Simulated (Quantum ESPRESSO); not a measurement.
# Bilayer T-ZrS2: surface electronic structure, part 3 of 5

Aim: the bands that angle-resolved photoemission would see on bilayer T-ZrS2, and the vacuum level.

Quantum ESPRESSO 7.5; DFT, PBEsol, plane waves, ultrasoft GBRV pseudopotentials, scalar-relativistic (the session's first sound run).

So far, gap on the k-mesh (eV): step 2 (relaxing the atoms) 0.968; step 3 (self-consistent run) 0.976.

**5. Bands by layer**

The bands are solved at chosen points on the fixed potential, and their plane-wave coefficients give each state's share by layer.

The input, bands.in:

```
&control
  calculation = 'bands'
  prefix = 'pes'
  outdir = './tmp'
  pseudo_dir = './pp'
  verbosity = 'high'
/
&system
  ibrav = 0
  nat = 6
  ntyp = 2
  ecutwfc = 40.0
  ecutrho = 200.0
  occupations = 'smearing'
  nbnd = 33
  smearing = 'fd'
  degauss = 0.00147
/
&electrons
  conv_thr = 3.6e-08
  mixing_beta = 0.3
  electron_maxstep = 120
  mixing_mode = 'local-TF'
  diago_full_acc = .true.
/
ATOMIC_SPECIES
S 32.0600 s_pbesol_v1.4.uspp.F.UPF
Zr 91.2240 zr_pbesol_v1.uspp.F.UPF
CELL_PARAMETERS angstrom
 3.629999010 0.000000000 0.000000000
 -1.814999510 3.143669900 0.000000000
 0.000000000 0.000000000 23.765639840
ATOMIC_POSITIONS crystal
S 0.333333330 0.666666670 0.677352360
Zr 0.000000000 0.000000000 0.616735210
S 0.666666670 0.333333330 0.556102420
S 0.333333330 0.666666670 0.443897580
Zr 0.000000000 0.000000000 0.383264790
S 0.666666670 0.333333330 0.322647640
K_POINTS crystal
48
 0.33333333 0.33333333 0.00000000 1
 0.31666667 0.31666667 0.00000000 1
 0.30000000 0.30000000 0.00000000 1
 0.28333333 0.28333333 0.00000000 1
 0.26666667 0.26666667 0.00000000 1
 0.25000000 0.25000000 0.00000000 1
 ! [... 40 more points ...]
 0.36666667 0.26666667 0.00000000 1
 0.35000000 0.30000000 0.00000000 1
```

Launch:

```bash
> OMP_NUM_THREADS=1 mpirun -n 4 pw.x -nk 4 -in bands.in > bands.out
```

The program printed:

```text
[banner, memory and clock lines left out]
Program PWSCF v.7.5 starts

          URL

     Atomic positions and unit cell read from directory:
     ./tmp/pes.save/

     Message from routine setup:
     using ibrav=0 with symmetry is DISCOURAGED, use correct ibrav instead

     G-vector sticks info

     bravais-lattice index     =            0
     lattice parameter (alat)  =       6.8597  a.u.
     unit-cell volume          =    1830.1621 (a.u.)^3
     number of atoms/cell      =            6
     number of atomic types    =            2
     number of electrons       =        48.00
     number of Kohn-Sham states=           33
     kinetic-energy cutoff     =      40.0000  Ry
     charge density cutoff     =     200.0000  Ry
     Exchange-correlation= SLA  PW   PSX  PSC
                           (   1   4  10   8   0   0   0)

     celldm(1)=   6.859704  celldm(2)=   0.000000  celldm(3)=   0.000000
     celldm(4)=   0.000000  celldm(5)=   0.000000  celldm(6)=   0.000000

     crystal axes: (cart. coord. in units of alat)
               a(1) = (   1.000000   0.000000   0.000000 )
               a(2) = (  -0.500000   0.866025   0.000000 )
               a(3) = (   0.000000   0.000000   6.547010 )

     reciprocal axes: (cart. coord. in units 2 pi/alat)
               b(1) = (  1.000000  0.577351 -0.000000 )
               b(2) = (  0.000000  1.154701  0.000000 )
               b(3) = (  0.000000 -0.000000  0.152741 )

     PseudoPot. # 1 for S  read from file:
     ./pp/s_pbesol_v1.4.uspp.F.UPF
     Pseudo is Ultrasoft + core correction, Zval =  6.0
     Generated by new atomic code, or converted to UPF format
     Using radial grid of  907 points,  6 beta functions with:
                l(1) =   0
                l(2) =   0
                l(3) =   1
                l(4) =   1
                l(5) =   2
                l(6) =   2
     Q(r) pseudized with  8 coefficients,  rinner =    1.300   1.300   1.300
                                                       1.300   1.300

     PseudoPot. # 2 for Zr read from file:
     ./pp/zr_pbesol_v1.uspp.F.UPF
     Pseudo is Ultrasoft + core correction, Zval = 12.0
     Generated by new atomic code, or converted to UPF format
     Using radial grid of  887 points,  6 beta functions with:
                l(1) =   0
                l(2) =   0
                l(3) =   1
                l(4) =   1
                l(5) =   2
                l(6) =   2
     Q(r) pseudized with  6 coefficients,  rinner =    1.200   1.200   1.200
                                                       1.200   1.200

     atomic species   valence    mass     pseudopotential
     S                 6.00    32.06000     S ( 1.00)
     Zr               12.00    91.22400     Zr( 1.00)

     12 Sym. Ops., with inversion, found

                                    s                        frac. trans.

      isym =  1     identity

 cryst.   s( 1) = (     1          0          0      )
                  (     0          1          0      )
                  (     0          0          1      )

 cart.    s( 1) = (  1.0000000 -0.0000000  0.0000000 )
                  (  0.0000000  1.0000000  0.0000000 )
                  (  0.0000000  0.0000000  1.0000000 )

      isym =  2     180 deg rotation - cart. axis [1,0,0]

 cryst.   s( 2) = (     1          0          0      )
                  (    -1         -1          0      )
                  (     0          0         -1      )

 cart.    s( 2) = (  1.0000000  0.0000000  0.0000000 )
                  (  0.0000000 -1.0000000  0.0000000 )
                  (  0.0000000  0.0000000 -1.0000000 )

      isym =  3     120 deg rotation - cryst. axis [0,0,1]

 cryst.   s( 3) = (     0          1          0      )
                  (    -1         -1          0      )
                  (     0          0          1      )

 cart.    s( 3) = ( -0.5000000 -0.8660258  0.0000000 )
                  (  0.8660250 -0.5000000  0.0000000 )
                  (  0.0000000  0.0000000  1.0000000 )

      isym =  4     120 deg rotation - cryst. axis [0,0,-1]

 cryst.   s( 4) = (    -1         -1          0      )
                  (     1          0          0      )
                  (     0          0          1      )

 cart.    s( 4) = ( -0.5000000  0.8660258  0.0000000 )
                  ( -0.8660250 -0.5000000  0.0000000 )
                  (  0.0000000  0.0000000  1.0000000 )

      isym =  5     180 deg rotation - cryst. axis [0,1,0]

 cryst.   s( 5) = (    -1         -1          0      )
[...]
cart.    s( 5) = ( -0.5000000 -0.8660258  0.0000000 )
[...]
isym =  6     180 deg rotation - cryst. axis [1,1,0]

 cryst.   s( 6) = (     0          1          0      )
[...]
cart.    s( 6) = ( -0.5000000  0.8660258  0.0000000 )
[...]
isym =  7     inversion

 cryst.   s( 7) = (    -1          0          0      )
[...]
cart.    s( 7) = ( -1.0000000  0.0000000  0.0000000 )
[...]
isym =  8     inv. 180 deg rotation - cart. axis [1,0,0]

 cryst.   s( 8) = (    -1          0          0      )
[...]
cart.    s( 8) = ( -1.0000000 -0.0000000  0.0000000 )
[...]
isym =  9     inv. 120 deg rotation - cryst. axis [0,0,1]

 cryst.   s( 9) = (     0         -1          0      )
[...]
cart.    s( 9) = (  0.5000000  0.8660258  0.0000000 )
[...]
isym = 10     inv. 120 deg rotation - cryst. axis [0,0,-1]

 cryst.   s(10) = (     1          1          0      )
[...]
cart.    s(10) = (  0.5000000 -0.8660258  0.0000000 )
[...]
isym = 11     inv. 180 deg rotation - cryst. axis [0,1,0]

 cryst.   s(11) = (     1          1          0      )
                  (     0         -1          0      )
                  (     0          0          1      )

 cart.    s(11) = (  0.5000000  0.8660258  0.0000000 )
                  (  0.8660250 -0.5000000  0.0000000 )
                  (  0.0000000  0.0000000  1.0000000 )

      isym = 12     inv. 180 deg rotation - cryst. axis [1,1,0]

 cryst.   s(12) = (     0         -1          0      )
                  (    -1          0          0      )
                  (     0          0          1      )

 cart.    s(12) = (  0.5000000 -0.8660258  0.0000000 )
                  ( -0.8660250 -0.5000000  0.0000000 )
                  (  0.0000000  0.0000000  1.0000000 )

   Cartesian axes

     site n.     atom                  positions (alat units)
         1        S      tau(   1) = (  -0.0000000   0.5773500   4.4346327  )
[...]
k(    1) = (   0.3333333   0.5773505   0.0000000), wk =   0.0416667
        k(    2) = (   0.3166667   0.5484830   0.0000000), wk =   0.0416667
        k(    3) = (   0.3000000   0.5196155   0.0000000), wk =   0.0416667
        k(    4) = (   0.2833333   0.4907480   0.0000000), wk =   0.0416667
        k(    5) = (   0.2666667   0.4618804   0.0000000), wk =   0.0416667
        k(    6) = (   0.2500000   0.4330129   0.0000000), wk =   0.0416667
        k(    7) = (   0.2333333   0.4041454   0.0000000), wk =   0.0416667
        k(    8) = (   0.2166667   0.3752779   0.0000000), wk =   0.0416667
        k(    9) = (   0.2000000   0.3464103   0.0000000), wk =   0.0416667
        k(   10) = (   0.1833333   0.3175428   0.0000000), wk =   0.0416667
        k(   11) = (   0.1666667   0.2886753   0.0000000), wk =   0.0416667
        k(   12) = (   0.1500000   0.2598077   0.0000000), wk =   0.0416667
        k(   13) = (   0.1333333   0.2309402   0.0000000), wk =   0.0416667
        k(   14) = (   0.1166667   0.2020727   0.0000000), wk =   0.0416667
        k(   15) = (   0.1000000   0.1732052   0.0000000), wk =   0.0416667
        k(   16) = (   0.0833333   0.1443376   0.0000000), wk =   0.0416667
[...]
cryst. coord.
[...]
k(   41) = (   0.4666667   0.0666667   0.0000000), wk =   0.0416667
        k(   42) = (   0.4500000   0.1000000   0.0000000), wk =   0.0416667
        k(   43) = (   0.4333333   0.1333333   0.0000000), wk =   0.0416667
        k(   44) = (   0.4166667   0.1666667   0.0000000), wk =   0.0416667
        k(   45) = (   0.4000000   0.2000000   0.0000000), wk =   0.0416667
        k(   46) = (   0.3833333   0.2333333   0.0000000), wk =   0.0416667
        k(   47) = (   0.3666667   0.2666667   0.0000000), wk =   0.0416667
        k(   48) = (   0.3500000   0.3000000   0.0000000), wk =   0.0416667

     Dense  grid:    87575 G-vectors     FFT dimensions: (  32,  32, 216)

     Smooth grid:    62575 G-vectors     FFT dimensions: (  27,  27, 192)

     Dynamical RAM for                 wfc:       3.94 MB

     Dynamical RAM for     wfc (w. buffer):       3.94 MB

     Dynamical RAM for           str. fact:       2.67 MB

     Dynamical RAM for           local pot:       0.00 MB

     Dynamical RAM for          nlocal pot:      12.89 MB

     Dynamical RAM for                qrad:       2.27 MB

     Dynamical RAM for          rho,v,vnew:       9.07 MB

     Dynamical RAM for           G-vectors:       5.49 MB

     Dynamical RAM for          h,s,v(r/c):       0.20 MB

     Dynamical RAM for          <psi|beta>:       0.05 MB

     Dynamical RAM for                 psi:       7.87 MB

     Dynamical RAM for                hpsi:       7.87 MB

     Dynamical RAM for                spsi:       7.87 MB

     Dynamical RAM for      wfcinit/wfcrot:       7.90 MB

     Dynamical RAM for           addusdens:      64.47 MB

     The potential is recalculated from file :
     ./tmp/pes.save/charge-density

     negative rho (up, down):  1.243E-01 0.000E+00
     Starting wfcs are   42 randomized atomic wfcs

     Band Structure Calculation
     Davidson diagonalization with overlap

     Computing kpt #:     1  of    12 on this pool

     Computing kpt #:     2  of    12 on this pool

     Computing kpt #:     3  of    12 on this pool

     Computing kpt #:     4  of    12 on this pool

     Computing kpt #:     5  of    12 on this pool

     Computing kpt #:     6  of    12 on this pool

     Computing kpt #:     7  of    12 on this pool

     Computing kpt #:     8  of    12 on this pool

     Computing kpt #:     9  of    12 on this pool

     Computing kpt #:    10  of    12 on this pool

     Computing kpt #:    11  of    12 on this pool

     Computing kpt #:    12  of    12 on this pool

     ethr =  7.50E-11,  avg # of iterations = 57.6

     End of band structure calculation

          k = 0.3333 0.5774 0.0000 (  7821 PWs)   bands (ev):

   -48.3494 -48.3494 -26.5356 -26.5356 -26.5353 -26.5353 -26.4230 -26.4226
   -11.0670 -11.0670 -10.9815 -10.9815  -3.3071  -3.3071  -3.1602  -3.0529
    -3.0529  -2.7957  -1.6784  -1.6784  -1.5770  -1.4604  -1.4604  -1.1040
     2.6341   2.7254   3.3618   3.3618   3.5944   3.5944   5.5930   5.5930
     6.0198

          k = 0.3167 0.5485 0.0000 (  7829 PWs)   bands (ev):

   -48.3495 -48.3495 -26.5501 -26.5500 -26.5192 -26.5191 -26.4232 -26.4229
   -11.0973 -11.0581 -10.9768 -10.9757  -3.3616  -3.3354  -3.2018  -3.0649
    -2.9484  -2.7182  -1.6986  -1.6900  -1.6524  -1.4438  -1.3868  -1.0913
     2.6263   2.6984   3.2715   3.4823   3.5373   3.6490   5.4566   5.7556
     5.8324

          k = 0.3000 0.5196 0.0000 (  7823 PWs)   bands (ev):

   -48.3498 -48.3498 -26.5615 -26.5614 -26.5028 -26.5027 -26.4241 -26.4237
   -11.1354 -11.0640 -10.9779 -10.9661  -3.4444  -3.4093  -3.2223  -3.0587
    -2.7975  -2.5671  -1.7783  -1.7368  -1.6984  -1.4409  -1.2622  -1.0526
     2.6082   2.6489   3.1828   3.4678   3.6273   3.7049   5.3450   5.6499
     5.9551

          k = 0.2833 0.4907 0.0000 (  7827 PWs)   bands (ev):

   -48.3504 -48.3504 -26.5692 -26.5690 -26.4863 -26.4863 -26.4256 -26.4252
   -11.1756 -11.0728 -10.9918 -10.9664  -3.5016  -3.4758  -3.2338  -3.0328
    -2.6494  -2.4037  -1.8606  -1.7813  -1.7486  -1.4520  -1.1283  -0.9917
     2.5804   2.6026   3.0982   3.3908   3.7577   3.7583   5.2570   5.5006
     6.1544

          k = 0.2667 0.4619 0.0000 (  7833 PWs)   bands (ev):

[...]
6.3362

          k = 0.2500 0.4330 0.0000 (  7831 PWs)   bands (ev):

[...]
6.3981

          k = 0.2333 0.4041 0.0000 (  7827 PWs)   bands (ev):

[...]
6.2439

          k = 0.2167 0.3753 0.0000 (  7833 PWs)   bands (ev):

[...]
6.0353

          k = 0.2000 0.3464 0.0000 (  7823 PWs)   bands (ev):

[...]
5.7973

          k = 0.1833 0.3175 0.0000 (  7833 PWs)   bands (ev):

[...]
5.5551

          k = 0.1667 0.2887 0.0000 (  7823 PWs)   bands (ev):

[...]
5.3358

          k = 0.1500 0.2598 0.0000 (  7797 PWs)   bands (ev):

[...]
5.1811

          k = 0.1333 0.2309 0.0000 (  7783 PWs)   bands (ev):

[...]
5.1835

          k = 0.1167 0.2021 0.0000 (  7785 PWs)   bands (ev):

[...]
5.1957

          k = 0.1000 0.1732 0.0000 (  7759 PWs)   bands (ev):

[...]
5.2639

          k = 0.0833 0.1443 0.0000 (  7763 PWs)   bands (ev):

[...]
5.3343

[...]
k = 0.4667 0.3464 0.0000 (  7844 PWs)   bands (ev):

[...]
6.3202

          k = 0.4500 0.3753 0.0000 (  7837 PWs)   bands (ev):

[...]
6.4081

          k = 0.4333 0.4041 0.0000 (  7827 PWs)   bands (ev):

[...]
6.4024

          k = 0.4167 0.4330 0.0000 (  7829 PWs)   bands (ev):

[...]
6.3296

          k = 0.4000 0.4619 0.0000 (  7845 PWs)   bands (ev):

[...]
6.2152

          k = 0.3833 0.4907 0.0000 (  7829 PWs)   bands (ev):

[...]
6.0729

          k = 0.3667 0.5196 0.0000 (  7825 PWs)   bands (ev):

   -48.3497 -48.3497 -26.5661 -26.5659 -26.4995 -26.4995 -26.4239 -26.4235
   -11.1457 -11.0907 -10.9552 -10.9399  -3.4920  -3.4837  -3.1982  -3.0667
    -2.7257  -2.5275  -1.7672  -1.7222  -1.6977  -1.5169  -1.2020  -1.0760
     2.5561   2.5708   3.3730   3.5193   3.5635   3.6597   5.4005   5.6499
     5.9145

          k = 0.3500 0.5485 0.0000 (  7823 PWs)   bands (ev):

   -48.3495 -48.3495 -26.5512 -26.5510 -26.5183 -26.5182 -26.4232 -26.4228
   -11.0990 -11.0637 -10.9727 -10.9711  -3.3657  -3.3542  -3.1998  -3.0682
    -2.9315  -2.7102  -1.7017  -1.6792  -1.6491  -1.4879  -1.3522  -1.0944
     2.6212   2.6823   3.3204   3.4490   3.5568   3.6356   5.4695   5.7448
     5.8303

     XML data file, pseudopotentials, collected wavefunctions

                                        0.00s GPU  (     688 calls)
```

It took 47 s on 4 MPI ranks of Intel Xeon Platinum 8559C (Emerald Rapids), shared host.

A(k,E), total over k along the path and E. Zero: valence-band maximum.

Values in eV⁻¹, 12 rows by 16 columns, each cell a mean:
```
0.4 1.3 1.9 2.4 2.5 1.9 0.7 1.3 2.4 2.0 0.7 0.3 0.3 0.3 0.5 0.3
2.9 2.4 1.9 1.9 1.6 0.6 0.2 0.3 1.0 2.0 3.3 3.5 3.4 3.5 3.5 3.2
2.5 3.1 3.4 3.1 3.2 2.3 2.0 2.2 2.8 1.9 0.5 0.2 0.2 0.2 1.1 2.3
0.2 0.2 0.4 0.7 1.0 2.9 3.6 3.2 2.0 1.9 1.8 1.7 1.5 1.8 1.0 0.2
0.1 0.1 0.1 0.2 0.4 0.8 2.1 1.2 0.6 0.3 0.2 0.3 0.4 0.2 0.1 0.1
0.2 0.5 1.7 1.9 2.9 4.2 2.7 3.8 3.6 3.3 2.7 2.2 2.2 1.3 0.5 0.2
4.9 3.7 2.7 3.1 2.5 0.9 1.0 0.9 1.6 1.3 1.9 2.4 2.1 3.2 4.0 5.0
1.9 3.5 3.4 3.6 3.1 3.4 3.6 3.5 3.2 3.9 4.0 3.9 4.3 4.0 3.3 1.9
4.3 3.5 3.4 2.7 2.6 1.6 1.2 1.3 2.2 2.6 2.6 1.6 1.0 1.3 2.9 4.2
0.1 0.2 0.1 0.1 0.2 0.6 0.9 0.8 0.3 0.2 0.2 1.3 1.7 1.7 0.6 0.2
0.0 0.0 0.0 0.0 0.0 0.0 0.0 0.0 0.0 0.0 0.0 0.1 0.1 0.1 0.0 0.0
0.0 0.0 0.0 0.0 0.0 0.0 0.0 0.0 0.0 0.0 0.0 0.0 0.0 0.0 0.0 0.0
```
Columns: k along the path (Å⁻¹) from 0 to 2.73; rows upwards: E (eV) from -7.22 to 4.95.

A(k,E), top over k along the path and E. Zero: valence-band maximum.

Values in eV⁻¹, 12 rows by 16 columns, each cell a mean:
```
0.15 0.48 0.68 0.86 0.90 0.66 0.24 0.46 0.86 0.76 0.26 0.11 0.13 0.13 0.18 0.13
1.19 1.03 0.83 0.75 0.59 0.20 0.07 0.11 0.34 0.75 1.34 1.53 1.56 1.56 1.51 1.29
1.01 1.19 1.27 1.18 1.20 0.82 0.66 0.77 1.07 0.74 0.21 0.08 0.07 0.09 0.43 0.93
0.06 0.08 0.14 0.25 0.38 1.12 1.46 1.29 0.74 0.68 0.64 0.58 0.53 0.63 0.38 0.06
0.03 0.03 0.04 0.06 0.14 0.26 0.61 0.38 0.21 0.10 0.08 0.12 0.16 0.06 0.03 0.03
0.06 0.16 0.52 0.58 0.89 1.24 0.80 1.11 1.09 1.03 0.82 0.67 0.66 0.41 0.15 0.06
1.58 1.21 0.91 0.98 0.76 0.29 0.35 0.30 0.50 0.37 0.57 0.74 0.68 0.98 1.28 1.59
0.64 1.13 1.09 1.23 1.06 1.19 1.27 1.24 1.10 1.35 1.40 1.34 1.43 1.35 1.09 0.65
1.24 1.06 1.06 0.85 0.89 0.59 0.45 0.49 0.80 0.85 0.79 0.47 0.29 0.38 0.88 1.22
0.04 0.05 0.04 0.04 0.06 0.20 0.29 0.26 0.10 0.05 0.08 0.40 0.52 0.50 0.18 0.04
0.01 0.01 0.01 0.01 0.01 0.01 0.01 0.01 0.01 0.01 0.01 0.02 0.02 0.02 0.02 0.01
0.01 0.01 0.01 0.01 0.01 0.01 0.01 0.01 0.01 0.01 0.01 0.01 0.01 0.01 0.01 0.01
```
Columns: k along the path (Å⁻¹) from 0 to 2.73; rows upwards: E (eV) from -7.22 to 4.95.

A(k,E), middle over k along the path and E. Zero: valence-band maximum.

Ten even steps from '_' (0.01 eV⁻¹) to '@' (2.96 eV⁻¹), each cell a mean:
```
____..::::::----------..__..::------::______________________
____________________________________________________________
__..............____________________....::::............____
--::....______..::::::..__..::::::::--::..____________::::--
::::::::::::::..__....::----::::::..____________________..::
____....::::::--====--::..::--::..__________________..::..__
______________________::::::....::::::::::......::::..______
________________________________________....::::..__________
______________________..--::________________________________
____________::--::--**@@%%@@##==--::::..____________________
______::----::..++**++______==++++++++======++++==::..______
======::....--==----__........::::__..::----::::--++========
##**++==++++====::______________::--::::----------==++++**##
__..--++++==------------==--------==++==++++++**++======..__
--==--::::--==--------::::::------::--::..::::------::::----
@@%%**++**++--::..................::--==--::..____..::--##@@
____....______....::..........::::....::--==::..::--==--..__
____________________________________________..::::..________
____________________________________________________________
____________________________________________________________
____________________________________________________________
____________________________________________________________
```
Columns: k along the path (Å⁻¹) from 0 to 2.73; rows upwards: E (eV) from -7.22 to 4.95.

Peaks of A(k,E) at the labelled points: for each region the eleven nearest the zero at most, each over 6 % of that point's highest, and the highest may be left out; weight and spread sum the levels within three half widths or 0.3 eV, so near peaks share levels. Peaks of the spectral function, the first 40 of 84 rows:

| point | weight on | E (eV) | A (1/eV) | weight near the peak | rms spread of levels (eV) |
| --- | --- | --- | --- | --- | --- |
| K | total | -3.62 | 9.744 | 5 | 0.114 |
| K | total | -3.38 | 10.54 | 6 | 0.176 |
| K | total | -3.12 | 5.144 | 3 | 0.121 |
| K | total | -2 | 10.68 | 5 | 0.098 |
| K | total | -1.8 | 10.53 | 5 | 0.098 |
| K | total | -1.44 | 4.639 | 1 | 0 |
| K | total | 2.36 | 6.197 | 2 | 0.046 |
| K | total | 3.04 | 8.939 | 4 | 0.116 |
| K | total | 3.26 | 8.854 | 4 | 0.116 |
| K | top | -3.38 | 4.234 | 1.728 | 0.154 |
| K | top | -3.12 | 1.72 | 1.256 | 0.113 |
| K | top | -2 | 3.78 | 1.647 | 0.097 |
| K | top | -1.8 | 3.189 | 1.647 | 0.097 |
| K | top | -1.44 | 1.128 | 0.23 | 0 |
| K | top | 2.36 | 2.383 | 0.769 | 0.046 |
| K | top | 3.04 | 3.477 | 1.554 | 0.116 |
| K | top | 3.26 | 3.432 | 1.554 | 0.116 |
| K | middle | -3.62 | 6.459 | 2.198 | 0.082 |
| K | middle | -3.12 | 1.705 | 0.488 | 0.117 |
| K | middle | -1.8 | 4.154 | 1.705 | 0.096 |
| K | middle | -1.44 | 2.384 | 0.541 | 0 |
| K | middle | 2.34 | 1.439 | 0.462 | 0.046 |
| K | middle | 3.04 | 1.984 | 0.892 | 0.116 |
| K | middle | 3.26 | 1.99 | 0.892 | 0.116 |
| Γ | total | -4.38 | 4.017 | 1 | 0 |
| Γ | total | -3.58 | 4.188 | 1 | 0 |
| Γ | total | -2.76 | 14.93 | 4 | 0.021 |
| Γ | total | -1.42 | 4.116 | 1 | 0 |
| Γ | total | -0.14 | 11.46 | 5 | 0.092 |
| Γ | total | 0 | 10.55 | 5 | 0.092 |
| Γ | total | 1.6 | 15.21 | 4 | 0.019 |
| Γ | total | 2.5 | 4.604 | 2 | 0.108 |
| Γ | total | 2.72 | 4.568 | 2 | 0.108 |
| Γ | top | -4.38 | 1.283 | 0.318 | 0 |
| Γ | top | -3.58 | 1.671 | 0.402 | 0 |
| Γ | top | -2.76 | 5.24 | 1.403 | 0.021 |
| Γ | top | -1.42 | 1.433 | 0.349 | 0 |
| Γ | top | -0.14 | 3.237 | 1.422 | 0.094 |
| Γ | top | 0 | 2.94 | 1.422 | 0.094 |
| Γ | top | 1.6 | 6.288 | 1.656 | 0.019 |

(Continued in part 4 of 5.)

[Logs are printed without paths, hosts, clocks, repeated set-up lines and the standing remarks that a program may print on its own settings, such as how far it seeks lower states.]

[Hosts, paths, dates, database ids (printed as entryN), source tags and the programs' standing remarks are cut or masked in the printed files.]

[Maps of the electrostatic potential energy from the unnamed code leave out the sawtooth potential of an applied field or a dipole correction, so their vacuum need not be flat; work functions include it.]
